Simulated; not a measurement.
**CoO: exchange against the Hubbard U, a fit and a prediction**

How does one exchange coupling of CoO follow the Hubbard U? One row of the series is withheld as a test of the fit.

Main program and level: unnamed code; PBEsol with U = 3.5 eV on Co d; plane-wave spin-polarised DFT, collinear, default PAW files, exchange couplings from one run's states.

**1. Set-up**

The structure is cubic, space group Fm-3m (No. 225). The conventional cell has a = 4.263 Å, b = 4.263 Å, c = 4.263 Å, α = 90.00°, β = 90.00°, γ = 90.00°. Nearest to Co lie 6 O at 2.13 Å. O has 6 Co at 2.13 Å nearest. Farther neighbours and most contacts between anions are not listed.

**2. The reference run**

Input file input.yaml:

```yaml
crystal:
  lattice:
    - [0.0, 2.1315, 2.1315]
    - [2.1315, 0.0, 2.1315]
    - [4.263, 4.263, 0.0]
  atoms:
    - { symbol: Co, position: [0.0, 0.0, 0.0], spin: 2.5 }
    - { symbol: Co, position: [0.0, 0.0, 0.5], spin: -2.5 }
    - { symbol: O, position: [0.5, 0.5, 0.25] }
    - { symbol: O, position: [0.5, 0.5, 0.75] }
magnetization:
  spin_polarized: true
kpoints:
  mp_grid: { grid: [10, 10, 5] }
  band_path:
    path:
      - [0.0, 0.0, 0.0]
      - [0.0, 0.0, -0.5]
      - [0.3125, 0.625, 0.125]
      - [0.3125, 0.6875, 0.5]
      - [0.5, 0.5, 0.5]
      - [0.0, 0.0, 0.0]
      - [0.34375, 0.6875, 0.6875]
    npoints: 11
hamiltonian:
  xc: pbesol
  hubbard:
    sites: [{ species: Co, l: d, u_eff: 3.5, starting_ns: occupation_matrices }]
    projectors: ortho-atomic
scf:
  occupations: { method: fermi_dirac, width: 0.05 }
  lower_state_search: "off"
output:
  write_bands: true
  eigenstates:
    nscf_kmesh: { grid: [10, 10, 5] }
    top_band: c46
    exchange_couplings: { magnetic: [{ species: Co }] }
checkpoint:
  read: ground.run
```

Launch:

```bash
> dft run input.yaml --threads 4 --pin off --max-ram 8192MiB --backend cpu --events-out ev --progress --plain --runs-dir out
```

Numbers of over 12 decimals in the logs are rounded to 6 here.

What it wrote:

```text
[...]
k-point 1 ↑: bands = [... 19 lower, 11.4842, 11.7346, 11.9628, 12.3939, 15.0309, 15.5828, 16.1703, 16.2902, ... 4 higher]
  k-point 2 ↑: bands = [... 19 lower, 11.6516, 11.8581, 12.3479, 12.4410, 14.9969, 16.0176, 16.1489, 16.9454, ... 4 higher]
  k-point 140 ↓: bands = [... 19 lower, 11.1303, 11.6927, 11.8022, 12.0017, 15.3889, 16.2519, 16.2672, 20.4609, ... 4 higher]
Occupation matrices written to <dir>
[key lines of the parts left out:]
SCF converged after 19 iterations
Magnetization: 0.0000 μB (23.0000 up, 23.0000 down)
Free energy (F): -11302.902651 eV
Fermi energy:    13.766498 eV
```

It took 5.2 min on 4 threads of Arm Neoverse V2, shared host; peak memory 1.2 GiB; 21 min of CPU time.

The state is antiferromagnetic, the couplings are taken by the formula for constrained moments, and E = −Σ J_ij e_i·e_j over ordered pairs of unit vectors. The series follows the Co–Co pairs at 4.26 Å that are the strongest in this run. The other runs read the same saved state with another U_eff and converge it again.

**3. The series**

| U (eV) | J (meV) | mean-field temperature (K) | largest moment (μB) | cheapest rotation on the mesh | gap |
| --- | --- | --- | --- | --- | --- |
| 0 | -13.34 | 654 | 2.37 | negative | none |
| 2.1 | ? | ? | ? | ? | ? |
| 3.5 | -7.542 | 405 | 2.52 | negative | open |
| 4.9 | -6.083 | 322 | 2.57 | negative | open |

The cheapest rotation is the lowest energy of a small turn of the moments; a negative one marks a state that is not the lowest by its couplings. Wanted: J at U = 2.1 eV.

**4. The fit**

As a first guess: antiferromagnetic exchange by virtual hops, direct or through an anion, goes as t²/(U + Δ) in its simplest form, with a hopping t and an offset Δ that U does not change. Then 1/|J| is a straight line in U: 1/|J| = a + b U.

| x = U | y = 1/\|J\| | x − x̄ | y − ȳ | fit |
| --- | --- | --- | --- | --- |
| 0 | 0.07496 | -2.80 | -0.0490 | 0.07384 |
| 3.5 | 0.1326 | 0.700 | 0.00861 | 0.1365 |
| 4.9 | 0.1644 | 2.1 | 0.0404 | 0.1616 |

With x̄ = 2.800 and ȳ = 0.1240, least squares gives b = Σ(x − x̄)(y − ȳ)/Σ(x − x̄)² = 0.01791 and a = ȳ − b x̄ = 0.07384. At x = 2.1 the line gives y = 0.1114, so J = -8.97 meV.

**5. Outcome**

```
J predicted by the fit                     : -8.97 meV
J of the withheld run                      : -9.10 meV
mean-field temperature of the withheld run : 503 K
largest moment of the withheld run         : 2.47 μB
its cheapest rotation and gap              : negative, open
```

What this shows: The fit predicts -8.97 meV, and the withheld run gave -9.10 meV: a miss of 1.3 %. The line holds the rows used within 3 % of J. No offset Δ is read from this fit. In 4 of the 4 runs the program gave no Tyablikov temperature (state not lowest). In every row the state is not the lowest by its own couplings, so another order may lie lower. Where the cheapest rotation is negative the state is not the lowest by its own couplings, or nearly so, and the mean-field temperature can be that of another order; the fit is made on J alone.

**Limits.** Temperatures are mean-field values for classical spins, which lie above the model's own transition. Against total energies, these couplings put the other orders at 76 meV («ferro +», self-consistent 91) and 94 meV («antiferro q=(0,1/2,1/2) +−», self-consistent 110) a magnetic atom above «antiferro q=(0,0,1/2) +−» (free energies at a smearing of 0.05 eV; pairs out to 9.0 Å, the last 1 Å of which moves the sums by up to 0.15 meV; q in fractions of the reciprocal vectors of the smallest cell). The cell is a database entry; whether it is the phase that this substance takes at low temperature was not checked, so the results belong to this structure alone. The program's own search for lower states was off in the run that this rests on.

[Logs and program files are shortened in this print: banners, set-up blocks, solver, clock and traceback lines can be left out without a mark of their own.]

[Logs are printed without paths, hosts, clocks, repeated set-up lines and the standing remarks that a program may print on its own settings, such as how far it seeks lower states.]

[Hosts, paths, dates, database ids (printed as entryN), source tags and the programs' standing remarks are cut or masked in the printed files.]

[Where a cell is said to come from a database of computed structures, the database is the Materials Project.]
